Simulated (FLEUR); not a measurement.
# Magnetic state of MnPt from several starts, part 3 of 3

Aim: find out whether MnPt carries moments, and which collinear order costs least.

FLEUR MaX-R8.1; PBE; all-electron FLAPW, Dirac cores, scalar-relativistic bands.

So far, largest spin moment in the muffin-tin sphere (μB): step 2 (start 1: ferro +) 3.81; step 4 (start 3: antiferro q=(0,0,1/2) +-) 3.81; step 5 (order 4, typed as antiferro q=(1/2,1/2,1/2) +-) 3.71; step 6 (start 5: antiferro q=(0,1/2,1/2) +-) 3.76; step 7 (order 6, typed as antiferro q=(0,1/2,0) +-) 3.76.

### 8. Start 7: no spin polarisation

A spinless run gives the zero against which the gain from the moments is read.

The k list default-1 (kpts.xml, not shown) is a Γ-centred 12×12×12 mesh.

File inp.xml:

```
<?xml version="1.0" encoding="UTF-8" standalone="no"?>
<fleurInput fleurInputVersion="0.39">
   <comment>
      MnPt
   </comment>
   <calculationSetup>
      <cutoffs Kmax="3.6" Gmax="10.8" GmaxXC="10.8" numbands="0"/>
      <scfLoop itmax="90" minDistance="0.00002" maxIterBroyd="15" imix="Anderson" alpha="0.05" precondParam="0.0" spinf="2.0" sdNocoIR="T"/>
      <coreElectrons ctail="T" frcor="F" kcrel="0" coretail_lmax="0"/>
      <xcFunctional name="pbe" relativisticCorrections="F"/>
      <magnetism jspins="1"/>
      <soc l_soc="F" theta="0.0" phi="0.0" spav="F"/>
      <expertModes spex="0" secvar="F"/>
      <geometryOptimization l_f="F" forcealpha="1.0" forcemix="BFGS" epsdisp="0.00001" epsforce="0.00001"/>
      <ldaU l_linMix="F" mixParam="0.05" spinf="1.0"/>
   </calculationSetup>
   <cell>
      <bzIntegration valenceElectrons="31.0" mode="hist" fermiSmearingEnergy="0.00183747">
         <kPointListSelection listName="default-1"/>
         <xi:include xmlns:xi="http://www.w3.org/2001/XInclude" href="kpts.xml"> </xi:include>
      </bzIntegration>
      <xi:include xmlns:xi="http://www.w3.org/2001/XInclude" href="sym.xml"> </xi:include>
      <bulkLattice scale="1.0">
         <bravaisMatrix>
            <row-1>    5.3479249326179996     0.0000000000000000     0.0000000000000000</row-1>
            <row-2>    0.0000000000000000     5.3479249326179996     0.0000000000000000</row-2>
            <row-3>    0.0000000000000000     0.0000000000000000     6.9163976160359999</row-3>
         </bravaisMatrix>
      </bulkLattice>
   </cell>
   <atomSpecies>
      <species name="Manganese (Mn)" element="Mn" atomicNumber="25">
         <mtSphere radius="2.5" gridPoints="827" logIncrement="0.015"/>
         <atomicCutoffs lmax="10" lnonsphr="8"/>
         <electronConfig flipSpins="F">
            <coreConfig>(1s1/2) (2s1/2) (2p1/2) (2p3/2)</coreConfig>
            <valenceConfig>(3s1/2) (3p1/2) (3p3/2) (4s1/2) (3d3/2) (3d5/2)</valenceConfig>
            <stateOccupation state="(3d3/2)" spinUp="1.000000" spinDown="1.000000"/>
            <stateOccupation state="(3d5/2)" spinUp="1.500000" spinDown="1.500000"/>
         </electronConfig>
         <energyParameters s="4" p="4" d="3" f="4"/>
         <lo type="SCLO" l="0" n="3" eDeriv="0"/>
         <lo type="SCLO" l="1" n="3" eDeriv="0"/>
      </species>
      <species name="Platinum (Pt)" element="Pt" atomicNumber="78">
         <mtSphere radius="2.5" gridPoints="827" logIncrement="0.016"/>
         <atomicCutoffs lmax="10" lnonsphr="8"/>
         <electronConfig flipSpins="F">
            <coreConfig>(1s1/2) (2s1/2) (2p1/2) (2p3/2) (3s1/2) (3p1/2) (3p3/2) (4s1/2) (3d3/2) (3d5/2) (4p1/2) (4p3/2) (5s1/2) (4d3/2) (4d5/2) (4f5/2) (4f7/2)</coreConfig>
            <valenceConfig>(5p1/2) (5p3/2) (6s1/2) (5d3/2) (5d5/2)</valenceConfig>
            <stateOccupation state="(6s1/2)" spinUp="0.500000" spinDown="0.500000"/>
            <stateOccupation state="(5d3/2)" spinUp="1.800000" spinDown="1.800000"/>
            <stateOccupation state="(5d5/2)" spinUp="2.700000" spinDown="2.700000"/>
         </electronConfig>
         <energyParameters s="6" p="6" d="5" f="5"/>
         <lo type="SCLO" l="1" n="5" eDeriv="0"/>
      </species>
   </atomSpecies>
   <atomGroups>
      <atomGroup species="Manganese (Mn)">
         <relPos label="                   1">.0000000000 .0000000000 .0000000000</relPos>
         <force calculate="T" relaxXYZ="TTT"/>
      </atomGroup>
      <atomGroup species="Platinum (Pt)">
         <relPos label="                   2">1.000/2.000 1.000/2.000 1.000/2.000</relPos>
         <force calculate="T" relaxXYZ="TTT"/>
      </atomGroup>
   </atomGroups>
   <output dos="F" band="F" slice="F">
      <bandDOS minEnergy="-.5*Htr" maxEnergy="0.5*Htr" sigma="0.015" storeEVData="T"/>
      <plotting iplot="0" polar="F">
         <plot TwoD="T" vec1="  1.0  0.0  0.0" vec2="  0.0  1.0  0.0" vec3="  0.0  0.0  1.0" zero="  0.0  0.0  0.0" file="plot"/>
      </plotting>
      <moessbauerParams electricFieldGradient="F" isomerShift="F" coreHyperfine="F" valenceHyperfine="F"/>
   </output>
</fleurInput>
```

File crystal.txt:

```
MnPt
&input film=F cartesian=F /
2.83000000000  0.00000000000  0.00000000000
0.00000000000  2.83000000000  0.00000000000
0.00000000000  0.00000000000  3.66000000000
1.8897261246
1.0 1.0 1.0

2
25 0.00000000000  0.00000000000  0.00000000000
78 0.50000000000  0.50000000000  0.50000000000

&kpt div1=12 div2=12 div3=12 gamma=T /
```

On the command line:

```bash
OMP_NUM_THREADS=1 inpgen -f crystal.txt > inpgen.log  # inp.xml is then edited as shown
OMP_NUM_THREADS=1 mpirun -n 4 fleur_MPI > fleur.log
```

The program printed:

```text
[banner, memory and clock lines left out]
Welcome to FLEUR        (www.flapw.de)
      MaX-Release 8.1          (www.max-centre.eu)

 ========== k-point set info ==========
 Selected k-point list: default-1
 k-point list type: mesh
 12 x 12 x 12
 Number of k points: 196

 [... set-up left out ...]
 Iteration:     1   Distance:      45.91135849 me/bohr^3
 Iteration:     2   Distance:      18.44420113 me/bohr^3
 Iteration:     3   Distance:      14.47170647 me/bohr^3
 Iteration:     4   Distance:       8.67224176 me/bohr^3
 Iteration:     5   Distance:       6.53628816 me/bohr^3
[...]
<FermiEnergy value="0.3969523579" units="Htr"/>
         [... left out ...]
         <totalEnergy value="   -19605.3721904608" units="Htr">
            <sumOfEigenvalues value="   -12001.5597544602">
               <coreElectrons value="-11983.8638168200"/>
               <valenceElectrons value="-17.6959376402"/>
            </sumOfEigenvalues>
         [... left out ...]
            <freeEnergy value="-19605.3738061073"/>
            <extrapolationTo0K value="-19605.3729982841"/>
         </totalEnergy>
         <densityConvergence units="me/bohr^3">
            <chargeDensity spin="1" distance="0.0000125618"/>
         </densityConvergence>
      </iteration>
```

It took 25 s on 4 MPI ranks of Arm Neoverse V1, shared host; peak memory 0.22 GiB.

Read from the output:

* free energy: -533489.3991 eV
* program's band gap on this mesh (in a metal only a level spacing): 3.16e-4 eV
* final state: non-magnetic (no spin polarisation)

It lies 924 meV a seeded atom over the first start.

### 9. The states side by side

Free energies are divided by the number of seeded atoms, so that cells of unlike size compare. Wavevectors q in the names are fractions of the primitive cell's reciprocal vectors.

Orders:

| start | final state | typed order kept | energy over the lowest (meV a seeded atom) | largest sphere moment (μB) | net moment (μB a primitive cell) | mesh matched | CPU time (s) |
| --- | --- | --- | --- | --- | --- | --- | --- |
| ferro + | ferromagnetic | yes | 345.3 | 3.815 | 4.223 | yes | 182.3 |
| antiferro q=(1/2,1/2,0) +- | antiferromagnetic | yes | 0 | 3.778 | 0 | yes | 716.9 |
| antiferro q=(0,0,1/2) +- | antiferromagnetic | yes | 279.3 | 3.805 | 0 | yes | 372.2 |
| antiferro q=(1/2,1/2,1/2) +- | antiferromagnetic | yes | 82.08 | 3.713 | 0 | yes | 650.6 |
| antiferro q=(0,1/2,1/2) +- | antiferromagnetic | yes | 298.6 | 3.764 | 0 | yes | 784.1 |
| antiferro q=(0,1/2,0) +- | antiferromagnetic | yes | 120.6 | 3.758 | 0 | yes | 735.8 |
| no spin polarisation | non-magnetic | - | 1269 | 0 | 0 | yes | 99.44 |

### 10. Outcome

| Item | Value |
| --- | --- |
| lowest state found | antiferromagnetic (typed antiferro q=(1/2,1/2,0) +-) |
| largest site spin moment | 3.78 μB |
| next finished state | antiferromagnetic, 82.1 meV a seeded atom higher |
| energy gained by spin polarisation | 1269 meV a seeded atom |

The lowest state found is antiferromagnetic, reached from the start antiferro q=(1/2,1/2,0) +-, with moments up to 3.78 μB. The next finished state costs 82 meV a seeded atom. This is the lowest of 7 finished starts, no proof of the ground state.

[Logs and program files are shortened in this print: banners, set-up blocks, solver, clock and traceback lines can be left out without a mark of their own.]

[Logs are printed without paths, hosts, clocks, repeated set-up lines and the standing remarks that a program may print on its own settings, such as how far it seeks lower states.]

[Hosts, paths, dates, database ids (printed as entryN), source tags and the programs' standing remarks are cut or masked in the printed files.]

[Where a cell is said to come from a database of computed structures, the database is the Materials Project.]
